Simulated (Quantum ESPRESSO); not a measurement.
# Angle-resolved view of bilayer H-MoWS4, part 4 of 8

How far below the vacuum do the levels of bilayer H-MoWS4 lie, and where along the normal do they sit? Spin–orbit coupling is left out of the bands unless a step names it.

Quantum ESPRESSO 7.5; DFT, PBEsol, plane waves, ultrasoft GBRV pseudopotentials, scalar-relativistic.

So far, gap on the k-mesh (eV): step 2 (the crystal that the slab is cut from) 1.00; step 4 (6 atoms, with dipole) 1.14.

## 6. Projected DOS and spectra

projwfc.x splits the states by atom and shell, which the spectra need, since each shell has its own cross section.

projwfc.in

```
&projwfc
  prefix = 'pes'
  outdir = './tmp'
  filpdos = 'pes'
  ngauss = 0
  degauss = 0.00882
  DeltaE = 0.05
  Emin = -26.22
  Emax = 15.78
/
```

On the command line:

```sh
$ OMP_NUM_THREADS=1 mpirun -n 8 projwfc.x -in projwfc.in > projwfc.out
```

The log of the run:

```text
[banner, memory and clock lines left out]
Program PROJWFC v.7.5 starts

          URL

     ./tmp/pes.save/

     IMPORTANT: XC functional enforced from input :
     Exchange-correlation= PBESOL
                           (   1   4  10   8   0   0   0)
     Any further DFT definition will be discarded
     Please, verify this is what you really want

     negative rho (up, down):  6.903E-02 0.000E+00

     Adding external electric field

     Computed dipole along edir(3) :
        Dipole               -0.0050 Ry au,         -0.0127 Debye
        Dipole field         -0.0000 Ry au,

        Potential amp.        0.0040 Ry
        Total length         44.6836 bohr

     Gaussian broadening (read from input): ngauss,degauss=   0    0.008820

     Calling projwave ....
     one sub-group per band group will be used

     linear algebra parallelized on   4 procs

  Problem Sizes
  natomwfc =           42
  nx       =           21
  nbnd     =           34
  nkstot   =           74
  npwx     =          783
  nkb      =          116

     Atomic states used for projection
     (read from pseudopotential files):

     state #   1: atom   1 (S  ), wfc  1 (l=0 m= 1)
     state #   2: atom   1 (S  ), wfc  2 (l=1 m= 1)
     state #   3: atom   1 (S  ), wfc  2 (l=1 m= 2)
     state #   4: atom   1 (S  ), wfc  2 (l=1 m= 3)
     state #   5: atom   2 (Mo ), wfc  1 (l=0 m= 1)
     state #   6: atom   2 (Mo ), wfc  2 (l=1 m= 1)
     state #   7: atom   2 (Mo ), wfc  2 (l=1 m= 2)
     state #   8: atom   2 (Mo ), wfc  2 (l=1 m= 3)
     state #   9: atom   2 (Mo ), wfc  3 (l=2 m= 1)
     state #  10: atom   2 (Mo ), wfc  3 (l=2 m= 2)
     state #  11: atom   2 (Mo ), wfc  3 (l=2 m= 3)
     state #  12: atom   2 (Mo ), wfc  3 (l=2 m= 4)
     state #  13: atom   2 (Mo ), wfc  3 (l=2 m= 5)
     state #  14: atom   2 (Mo ), wfc  4 (l=0 m= 1)
     state #  15: atom   2 (Mo ), wfc  5 (l=1 m= 1)
     state #  16: atom   2 (Mo ), wfc  5 (l=1 m= 2)
     state #  17: atom   2 (Mo ), wfc  5 (l=1 m= 3)
     state #  18: atom   3 (S  ), wfc  1 (l=0 m= 1)
     state #  19: atom   3 (S  ), wfc  2 (l=1 m= 1)
     state #  20: atom   3 (S  ), wfc  2 (l=1 m= 2)
     state #  21: atom   3 (S  ), wfc  2 (l=1 m= 3)
     state #  22: atom   4 (S  ), wfc  1 (l=0 m= 1)
     state #  23: atom   4 (S  ), wfc  2 (l=1 m= 1)
     state #  24: atom   4 (S  ), wfc  2 (l=1 m= 2)
     state #  25: atom   4 (S  ), wfc  2 (l=1 m= 3)
     state #  26: atom   5 (W  ), wfc  1 (l=0 m= 1)
     state #  27: atom   5 (W  ), wfc  2 (l=1 m= 1)
     state #  28: atom   5 (W  ), wfc  2 (l=1 m= 2)
     state #  29: atom   5 (W  ), wfc  2 (l=1 m= 3)
     state #  30: atom   5 (W  ), wfc  3 (l=2 m= 1)
     state #  31: atom   5 (W  ), wfc  3 (l=2 m= 2)
     state #  32: atom   5 (W  ), wfc  3 (l=2 m= 3)
     state #  33: atom   5 (W  ), wfc  3 (l=2 m= 4)
     state #  34: atom   5 (W  ), wfc  3 (l=2 m= 5)
     state #  35: atom   5 (W  ), wfc  4 (l=0 m= 1)
     state #  36: atom   5 (W  ), wfc  5 (l=1 m= 1)
     state #  37: atom   5 (W  ), wfc  5 (l=1 m= 2)
     state #  38: atom   5 (W  ), wfc  5 (l=1 m= 3)
     state #  39: atom   6 (S  ), wfc  1 (l=0 m= 1)
     state #  40: atom   6 (S  ), wfc  2 (l=1 m= 1)
     state #  41: atom   6 (S  ), wfc  2 (l=1 m= 2)
     state #  42: atom   6 (S  ), wfc  2 (l=1 m= 3)

 k =   0.0000000000  0.0000000000  0.0000000000
==== e(   1) =   -71.13050 eV ====
     psi = 0.969*[#  26]+0.009*[#  23]+0.009*[#  40]+0.008*[#  35]+0.003*[#  30]
          +0.002*[#  22]+0.001*[#  39]
    |psi|^2 = 1.000
==== e(   2) =   -58.12459 eV ====
     psi = 0.959*[#   5]+0.016*[#  14]+0.010*[#  19]+0.010*[#   2]+0.002*[#   9]
          +0.002*[#   1]+0.002*[#  18]
    |psi|^2 = 1.000
==== e(   3) =   -35.42879 eV ====
     psi = 0.974*[#  27]+0.009*[#  36]+0.004*[#  23]+0.005*[#  40]+0.004*[#  22]
          +0.004*[#  39]
    |psi|^2 = 1.000
==== e(   4) =   -35.18984 eV ====
     psi = 0.964*[#  29]+0.032*[#  38]+0.002*[#  28]+0.001*[#  25]+0.001*[#  42]

    |psi|^2 = 1.000
==== e(   5) =   -35.18984 eV ====
     psi = 0.964*[#  28]+0.032*[#  37]+0.002*[#  29]+0.001*[#  24]+0.001*[#  41]

    |psi|^2 = 1.000
==== e(   6) =   -32.33930 eV ====
     psi = 0.971*[#   6]+0.011*[#  15]+0.005*[#   2]+0.005*[#  19]+0.004*[#   1]
          +0.005*[#  18]
    |psi|^2 = 1.000
==== e(   7) =   -32.03727 eV ====
     psi = 0.787*[#   8]+0.181*[#   7]+0.025*[#  17]+0.006*[#  16]
    |psi|^2 = 1.000
==== e(   8) =   -32.03727 eV ====
     psi = 0.787*[#   7]+0.181*[#   8]+0.025*[#  16]+0.006*[#  17]
    |psi|^2 = 1.000
==== e(   9) =   -12.26795 eV ====
     psi = 0.387*[#  35]+0.281*[#  22]+0.244*[#  39]+0.019*[#  18]+0.018*[#  14]
          +0.013*[#  26]+0.010*[#  15]+0.009*[#  40]+0.008*[#  23]+0.006*[#   1]
          +0.001*[#  19]+0.001*[#  30]+0.001*[#  36]
    |psi|^2 = 0.999
==== e(  10) =   -11.70903 eV ====
     psi = 0.376*[#  14]+0.273*[#  18]+0.252*[#   1]+0.026*[#  39]+0.018*[#   5]
          +0.016*[#  35]+0.016*[#  36]+0.006*[#  19]+0.005*[#   2]+0.005*[#  23]
          +0.003*[#  22]+0.002*[#   9]
    |psi|^2 = 0.999
==== e(  11) =   -10.68248 eV ====
     psi = 0.309*[#  36]+0.210*[#  39]+0.156*[#  22]+0.137*[#  15]+0.119*[#   1]
          +0.038*[#  18]+0.012*[#  27]+0.008*[#  14]+0.006*[#   6]+0.002*[#  35]

    |psi|^2 = 0.999
==== e(  12) =   -10.30022 eV ====
     psi = 0.286*[#  15]+0.222*[#  18]+0.178*[#   1]+0.114*[#  36]+0.106*[#  22]
          +0.067*[#  39]+0.015*[#   6]+0.006*[#  27]+0.002*[#  35]+0.002*[#  23]
          +0.001*[#  14]
    |psi|^2 = 0.999
==== e(  13) =    -4.07815 eV ====
     psi = 0.252*[#  23]+0.233*[#  30]+0.172*[#  40]+0.105*[#  19]+0.048*[#  39]
          +0.044*[#  35]+0.038*[#   9]+0.031*[#  22]+0.029*[#   2]+0.013*[#  26]
          +0.009*[#   1]+0.009*[#  14]+0.004*[#   5]
    |psi|^2 = 0.989
==== e(  14) =    -3.12836 eV ====
     psi = 0.258*[#   9]+0.231*[#   2]+0.181*[#  19]+0.077*[#  30]+0.072*[#  40]
          +0.036*[#  14]+0.034*[#  18]+0.028*[#   1]+0.021*[#  22]+0.016*[#   5]
          +0.010*[#  35]+0.009*[#  23]+0.008*[#  39]+0.003*[#  26]+0.001*[#  36]

    |psi|^2 = 0.985
==== e(  15) =    -0.15760 eV ====
     psi = 0.257*[#  23]+0.246*[#  40]+0.210*[#   2]+0.205*[#  19]+0.028*[#   9]
          +0.017*[#  30]+0.007*[#  18]+0.006*[#  15]+0.005*[#  36]+0.004*[#  27]
          +0.004*[#  22]+0.004*[#   6]
    |psi|^2 = 0.993
==== e(  16) =     0.01808 eV ====
     psi = 0.637*[#  33]+0.159*[#  25]+0.152*[#  42]+0.022*[#  34]+0.005*[#  24]
          +0.005*[#  41]+0.004*[#  12]+0.002*[#  38]+0.001*[#  21]
    |psi|^2 = 0.989
[...]
psi = 0.637*[#  34]+0.159*[#  24]+0.152*[#  41]+0.022*[#  33]+0.005*[#  25]
[...]
+0.032*[#  24]
[...]
+0.027*[#  20]
[...]
+0.001*[#  38]
[...]
+0.003*[#  30]+0.003*[#  42]
[...]
+0.002*[#   4]+0.001*[#  18]
[...]
+0.011*[#  34]+0.009*[#  41]+0.002*[#  16]
[...]
+0.024*[#  13]+0.016*[#  37]+0.001*[#  16]
[...]
k =   0.0000000019  0.1924500741  0.0000000000
[...]
+0.003*[#  40]+0.002*[#  25]+0.002*[#  42]
[...]
psi = 0.969*[#  28]+0.026*[#  37]+0.002*[#  24]+0.002*[#  41]
[...]
+0.004*[#  19]+0.002*[#   4]+0.002*[#  21]
[...]
psi = 0.971*[#   7]+0.024*[#  16]+0.002*[#   3]+0.002*[#  20]
[...]
+0.003*[#  29]+0.003*[#  30]+0.001*[#  36]
[...]
+0.004*[#   8]+0.003*[#  23]+0.002*[#  22]+0.001*[#  26]
[...]
+0.003*[#  32]+0.002*[#  26]+0.002*[#  36]+0.002*[#  38]
[...]
+0.002*[#  26]+0.001*[#  32]+0.001*[#  29]
[...]
+0.002*[#  35]+0.002*[#  38]+0.001*[#   1]+0.001*[#  17]
[...]
+0.004*[#  15]+0.003*[#  42]+0.002*[#  33]+0.002*[#  19]
[...]
+0.059*[#  24]+0.022*[#  13]+0.010*[#  34]
[...]
+0.068*[#   3]+0.003*[#  13]
[...]
+0.002*[#  36]+0.001*[#  32]
[...]
+0.004*[#  18]+0.002*[#  14]+0.002*[#  25]+0.001*[#  35]
[...]
+0.003*[#   1]+0.003*[#  17]+0.002*[#  15]+0.001*[#  36]
[...]
+0.003*[#  32]+0.003*[#  39]+0.002*[#  35]+0.002*[#  23]
[...]
+0.015*[#  37]+0.012*[#  20]+0.008*[#  10]+0.002*[#  16]
[...]
+0.002*[#   1]+0.002*[#   4]+0.001*[#   2]
[...]
k =   0.0000000028  0.2886751111  0.0000000000
[...]
psi = 0.973*[#  28]+0.021*[#  37]+0.002*[#  24]+0.002*[#  41]
[...]
psi = 0.975*[#   7]+0.019*[#  16]+0.003*[#   3]+0.003*[#  20]
[...]
+0.004*[#  23]+0.004*[#  30]+0.002*[#  36]+0.002*[#  21]
[...]
k =   0.0000000037  0.3849001481  0.0000000000
[...]
psi = 0.977*[#  28]+0.016*[#  37]+0.003*[#  24]+0.003*[#  41]
[...]
psi = 0.980*[#   7]+0.013*[#  16]+0.003*[#   3]+0.003*[#  20]
[...]
k =   0.0000000046  0.4811251851  0.0000000000
[...]
psi = 0.980*[#  28]+0.012*[#  37]+0.003*[#  24]+0.003*[#  41]
[...]
psi = 0.983*[#   7]+0.010*[#  16]+0.004*[#   3]+0.004*[#  20]
[...]
k =  -0.0000000056 -0.5773502222  0.0000000000
[...]
psi = 0.976*[#  27]+0.008*[#  25]+0.008*[#  42]+0.005*[#  36]
[...]
psi = 0.982*[#  28]+0.011*[#  37]+0.004*[#  24]+0.004*[#  41]
[...]
psi = 0.976*[#   6]+0.008*[#   4]+0.008*[#  21]+0.005*[#  15]
[...]
psi = 0.984*[#   7]+0.009*[#  16]+0.004*[#   3]+0.004*[#  20]
[...]
psi = 0.930*[#  13]+0.031*[#  20]+0.029*[#   3]+0.003*[#  16]
[...]
k =   0.0833333338  0.0481125194  0.0000000000
[...]
psi = 0.725*[#  29]+0.242*[#  28]+0.023*[#  38]+0.008*[#  37]
[...]
k =   0.0833333347  0.1443375565  0.0000000000
[...]
k =   0.0833333357  0.2405625935  0.0000000000
[...]
[... cut ...]
[...]
k =  -0.5000000028 -0.2886751166  0.0000000000
[...]
+0.001*[#  12]
[...]
+0.001*[#  37]
[...]
+0.001*[#  22]+0.001*[#  38]+0.001*[#   8]+0.001*[#  33]
[...]
+0.002*[#  12]+0.002*[#  33]+0.001*[#   1]+0.001*[#   6]
[...]
+0.002*[#  24]+0.002*[#  36]+0.002*[#  37]+0.001*[#   7]
[...]
+0.001*[#  35]
[...]
+0.010*[#  20]+0.007*[#   3]
[...]
+0.009*[#  41]+0.007*[#  24]
[...]
+0.003*[#  13]+0.002*[#  29]
[...]
+0.002*[#  18]+0.002*[#  42]+0.002*[#   3]+0.001*[#   1]
[...]
+0.003*[#  34]+0.002*[#   8]
[...]
+0.002*[#   3]+0.001*[#  35]+0.001*[#  24]
[...]
+0.007*[#   3]+0.002*[#  17]
[...]
+0.002*[#   1]+0.002*[#  34]+0.002*[#  22]+0.002*[#  24]
[...]
+0.005*[#  41]+0.001*[#  38]
[...]
+0.001*[#  21]
[...]
+0.001*[#  38]
[...]
+0.005*[#  41]+0.003*[#  24]+0.002*[#  33]
[...]
+0.001*[#  33]+0.001*[#  18]+0.001*[#  37]+0.001*[#  21]
[...]
+0.006*[#  20]+0.005*[#   3]+0.001*[#  17]
[...]
k =  -0.5000000019 -0.1924500796  0.0000000000
[...]
+0.003*[#  34]+0.002*[#  25]+0.002*[#  42]+0.001*[#  33]
[...]
+0.002*[#  22]+0.002*[#  38]+0.002*[#  39]
[...]
+0.002*[#  42]
[...]
+0.002*[#  37]+0.001*[#  24]+0.001*[#  34]+0.001*[#  41]
[...]
+0.003*[#   1]+0.003*[#  18]+0.002*[#  17]
[...]
+0.002*[#  21]
    |psi|^2 = 1.000
==== e(   8) =   -32.16280 eV ====
     psi = 0.763*[#   8]+0.219*[#   7]+0.007*[#  17]+0.003*[#   4]+0.003*[#  21]
          +0.002*[#  16]+0.001*[#   3]+0.001*[#  20]
    |psi|^2 = 1.000
==== e(   9) =    -9.88833 eV ====
     psi = 0.440*[#  22]+0.175*[#  39]+0.126*[#  37]+0.056*[#  34]+0.049*[#  18]
[...]
|psi|^2 = 0.999
==== e(  10) =    -9.70720 eV ====
     psi = 0.505*[#  39]+0.145*[#  22]+0.128*[#  31]+0.082*[#  18]+0.039*[#  32]
[...]
+0.002*[#  12]+0.001*[#  11]+0.001*[#  24]
    |psi|^2 = 0.999
==== e(  11) =    -9.57338 eV ====
     psi = 0.319*[#  18]+0.270*[#   1]+0.114*[#  16]+0.090*[#  22]+0.044*[#  13]
[...]
+0.001*[#   9]+0.001*[#  34]
    |psi|^2 = 0.999
==== e(  12) =    -9.49679 eV ====
     psi = 0.462*[#   1]+0.287*[#  18]+0.132*[#  10]+0.040*[#  11]+0.029*[#  22]
[...]
+0.001*[#  19]
    |psi|^2 = 0.999
==== e(  13) =    -3.85145 eV ====
     psi = 0.230*[#  24]+0.192*[#  41]+0.107*[#  35]+0.101*[#  34]+0.067*[#  25]
[...]
+0.004*[#  14]+0.002*[#  28]+0.002*[#  16]+0.002*[#  29]+0.001*[#   4]
          +0.001*[#  12]+0.001*[#   9]
    |psi|^2 = 0.992
==== e(  14) =    -3.29484 eV ====
     psi = 0.245*[#  20]+0.209*[#   3]+0.099*[#  13]+0.079*[#  14]+0.070*[#  21]
          +0.059*[#   4]+0.045*[#  16]+0.037*[#   9]+0.024*[#  41]+0.023*[#  12]
          +0.021*[#  17]+0.011*[#   2]+0.010*[#  19]+0.007*[#   1]+0.007*[#  42]
          +0.007*[#   5]+0.006*[#  18]+0.006*[#  35]+0.005*[#  24]+0.004*[#  37]
          +0.003*[#  34]+0.003*[#  30]+0.002*[#  23]+0.002*[#   7]+0.002*[#   8]
          +0.001*[#  38]+0.001*[#  22]+0.001*[#  25]
    |psi|^2 = 0.993
==== e(  15) =    -2.75885 eV ====
     psi = 0.208*[#  24]+0.176*[#  41]+0.087*[#  31]+0.074*[#  32]+0.066*[#  25]
          +0.063*[#  42]+0.059*[#  36]+0.048*[#  20]+0.044*[#  23]+0.039*[#  19]
          +0.019*[#  22]+0.019*[#  10]+0.016*[#   3]+0.013*[#  21]+0.011*[#  11]
          +0.009*[#  39]+0.008*[#   4]+0.008*[#  15]+0.004*[#  27]+0.003*[#   9]
          +0.003*[#  34]+0.003*[#  18]+0.003*[#  40]+0.00
```

Elapsed: 3.4 s, on 8 MPI ranks of Arm Neoverse N1, shared host; 28 s of CPU time.

Numbers from this step:

```
zero of energy                                 : valence-band maximum
gap from the DOS mesh                          : 1.142 eV
share of occupied states in no projected shell : 0.0077 of the occupied states in the window
```

The DOS has structure finer than the step of the table below, so its rows give means over 0.5 eV, whole bins alone (the curve runs from -17.2 to 2.40 eV). Peaks (eV: height): total -12.80: 8.06, -3.70: 7.79, -2.50: 8.26, 2.30: 8.58; S 3p -5.90: 3.32, -4.40: 3.45, -3.70: 4.48, -2.50: 5.29; Mo 4d -3.70: 1.64, -1.30: 1.82, 1.90: 2.92, 2.20: 2.87; W 5d -6.30: 1.01, -3.80: 1.11, -2.50: 1.19, -1.20: 1.56; S 3s -12.80: 5.88.

Table of DOS by E, zero at the valence-band maximum; means over each step; 7 of 9 lines; values in states/eV/cell:

```csv
E (eV),total,S 3p,Mo 4d,W 5d,S 3s,Mo 5p,W 6p
-16.0,2.2e-5,0,0,0,1.2e-5,0,0
-15.5,0.141,0.00310,5.1e-5,4.2e-4,0.0748,0.00179,0.00970
-15.0,0.520,0.0135,7.2e-4,0.00361,0.268,0.0132,0.0720
-14.5,0.941,0.0264,0.00469,0.0101,0.487,0.0765,0.126
-14.0,1.33,0.0357,0.0124,0.0253,0.718,0.154,0.220
-13.5,3.10,0.0605,0.0496,0.117,1.85,0.389,0.484
-13.0,6.40,0.108,0.265,0.486,4.43,0.523,0.466
-12.5,3.56,0.0456,0.351,0.164,2.67,0.232,0.0656
-12.0,0.00975,1.1e-4,0.00114,2.0e-5,0.00747,9.7e-4,7.7e-6
-11.5,0,0,0,0,0,0,0
-11.0,0,0,0,0,0,0,0
-10.5,0,0,0,0,0,0,0
-10.0,0,0,0,0,0,0,0
-9.5,0,0,0,0,0,0,0
-9.0,0,0,0,0,0,0,0
-8.5,0,0,0,0,0,0,0
-8.0,0,0,0,0,0,0,0
-7.5,0.0467,0.0273,0.00109,0.00881,0.00256,1.2e-4,0.00201
-7.0,1.05,0.619,0.0228,0.194,0.0449,0.00371,0.0524
-6.5,3.08,1.84,0.225,0.572,0.0757,0.0534,0.0860
-6.0,5.01,3.01,0.838,0.644,0.110,0.109,0.0882
-5.5,3.19,1.97,0.556,0.333,0.101,0.0786,0.0662
-5.0,3.84,2.19,0.362,0.662,0.281,0.0563,0.122
-4.5,5.02,2.83,0.788,0.604,0.356,0.129,0.103
-4.0,5.07,2.94,0.820,0.775,0.176,0.114,0.123
-3.5,4.56,2.58,0.921,0.711,0.0939,0.0961,0.0902
-3.0,4.03,2.26,0.734,0.681,0.113,0.0822,0.0862
-2.5,6.44,4.14,0.908,0.878,0.205,0.0896,0.133
-2.0,4.76,3.37,0.575,0.428,0.115,0.113,0.0862
-1.5,4.76,2.49,1.06,0.873,0.0772,0.0893,0.0956
-1.0,4.04,1.40,1.23,1.15,0.0457,0.0679,0.0676
-0.5,0.945,0.288,0.245,0.351,0.0178,0.00896,0.0155
0.0,0.164,0.0668,0.0325,0.0506,0.00877,8.0e-4,0.00133
0.5,2.7e-4,1.2e-4,5.9e-5,7.8e-5,1.5e-5,8.9e-7,8.8e-7
1.0,0.351,0.130,0.137,0.0555,0.00837,9.1e-4,7.9e-4
1.5,2.65,0.847,1.29,0.323,0.0467,0.0124,0.00654
2.0,6.40,2.06,2.66,1.20,0.115,0.0437,0.0215
```

This run's widths, added to any smearing of the DOS itself: Gaussian 0.2 eV, Lorentzian 0.05 eV. Intensity against binding energy, zero at the valence-band maximum; values in % of the maximum within 13 eV:

```csv
binding energy (eV),21.2 eV,40.8 eV,1486.7 eV,5414.7 eV,8047.8 eV
-1,0.262,0.237,0.124,0.0817,0.0706
0,2.47,2.41,1.44,1.12,0.978
1,68.3,71.6,32.9,21.9,18.6
2,62.8,42.5,23.6,12.0,9.98
3,58.4,49.7,25.9,16.1,13.7
4,61.5,49.4,27.6,17.9,15.6
5,37.6,27.9,21.2,17.8,16.6
6,68.4,54.6,28.0,15.9,13.7
7,4.96,2.26,4.29,4.94,4.96
8,0.272,0.230,0.162,0.129,0.121
9,0.139,0.150,0.112,0.0936,0.0895
10,0.0886,0.147,0.126,0.115,0.113
11,0.0623,0.239,0.232,0.226,0.225
12,-,1.37,1.30,1.24,1.23
13,-,54.2,71.2,78.9,80.2
14,-,8.09,12.7,15.0,15.9
15,-,1.26,3.63,5.38,6.09
16,-,0.101,0.131,0.151,0.158
17,-,0.0569,0.0635,0.0674,0.0691
```

Maxima picked by a test of local sharpness, so broad peaks and shoulders can be missing; peaks within 0.45 eV of a curve's cut are left out. Valence peaks, by row, the first 40 of 42 rows:

| photon energy (eV) | binding energy (eV) | height (% of the maximum within 13 eV) | main shell | its share (%) |
| --- | --- | --- | --- | --- |
| 21.2 | 5.771 | 80.5 | S 3p | 53.17 |
| 21.2 | 4.421 | 79.34 | S 3p | 53.27 |
| 21.2 | 3.721 | 100 | Mo 4d | 48.56 |
| 21.2 | 2.471 | 89.08 | S 3p | 53.27 |
| 21.2 | 1.321 | 95.11 | Mo 4d | 61.87 |
| 40.8 | 14.47 | 6.337 | S 3s | 89.85 |
| 40.8 | 14.07 | 8.355 | S 3s | 86.78 |
| 40.8 | 12.67 | 100 | S 3s | 70.39 |
| 40.8 | 5.771 | 63.24 | Mo 4d | 79.86 |
| 40.8 | 4.421 | 66.15 | Mo 4d | 74.12 |
| 40.8 | 3.721 | 83.62 | Mo 4d | 83.14 |
| 40.8 | 2.871 | 54.01 | Mo 4d | 81.52 |
| 40.8 | 2.471 | 67.38 | Mo 4d | 79.11 |
| 40.8 | 1.321 | 93.52 | Mo 4d | 90.1 |
| 1487 | 14.52 | 9.852 | S 3s | 86.35 |
| 1487 | 14.07 | 13.01 | S 3s | 87.27 |
| 1487 | 12.72 | 100 | S 3s | 87.11 |
| 1487 | 5.771 | 30.6 | Mo 4d | 43.82 |
| 1487 | 4.871 | 22.69 | W 5d | 29.29 |
| 1487 | 4.421 | 36.5 | Mo 4d | 35.66 |
| 1487 | 3.721 | 41.45 | Mo 4d | 44.53 |
| 1487 | 2.471 | 38.51 | Mo 4d | 36.75 |
| 1487 | 1.271 | 43.06 | Mo 4d | 52.35 |
| 5415 | 14.52 | 11.82 | S 3s | 78.58 |
| 5415 | 14.07 | 15.32 | S 3s | 81.94 |
| 5415 | 12.77 | 100 | S 3s | 89.37 |
| 5415 | 6.221 | 18.42 | W 5d | 59.75 |
| 5415 | 5.871 | 16.4 | W 5d | 45.95 |
| 5415 | 4.871 | 19.23 | W 5d | 53.24 |
| 5415 | 4.421 | 22.41 | W 5d | 35.11 |
| 5415 | 3.771 | 23.42 | W 5d | 55.93 |
| 5415 | 2.471 | 23.56 | W 5d | 55.41 |
| 5415 | 1.221 | 27.56 | W 5d | 69.1 |
| 8048 | 14.52 | 12.65 | S 3s | 74.82 |
| 8048 | 14.07 | 16.18 | S 3s | 79.33 |
| 8048 | 12.77 | 100 | S 3s | 90.4 |
| 8048 | 6.221 | 16.64 | W 5d | 60.11 |
| 8048 | 4.871 | 17.92 | W 5d | 51.94 |
| 8048 | 4.421 | 20 | S 3s | 36.65 |
| 8048 | 3.771 | 19.71 | W 5d | 60.38 |

(Continued in part 5 of 8.)

[Logs are printed without paths, hosts, clocks, repeated set-up lines and the standing remarks that a program may print on its own settings, such as how far it seeks lower states.]

[Hosts, paths, dates, database ids (printed as entryN), source tags and the programs' standing remarks are cut or masked in the printed files.]

[Maps of the electrostatic potential energy from the unnamed code leave out the sawtooth potential of an applied field or a dipole correction, so their vacuum need not be flat; work functions include it.]
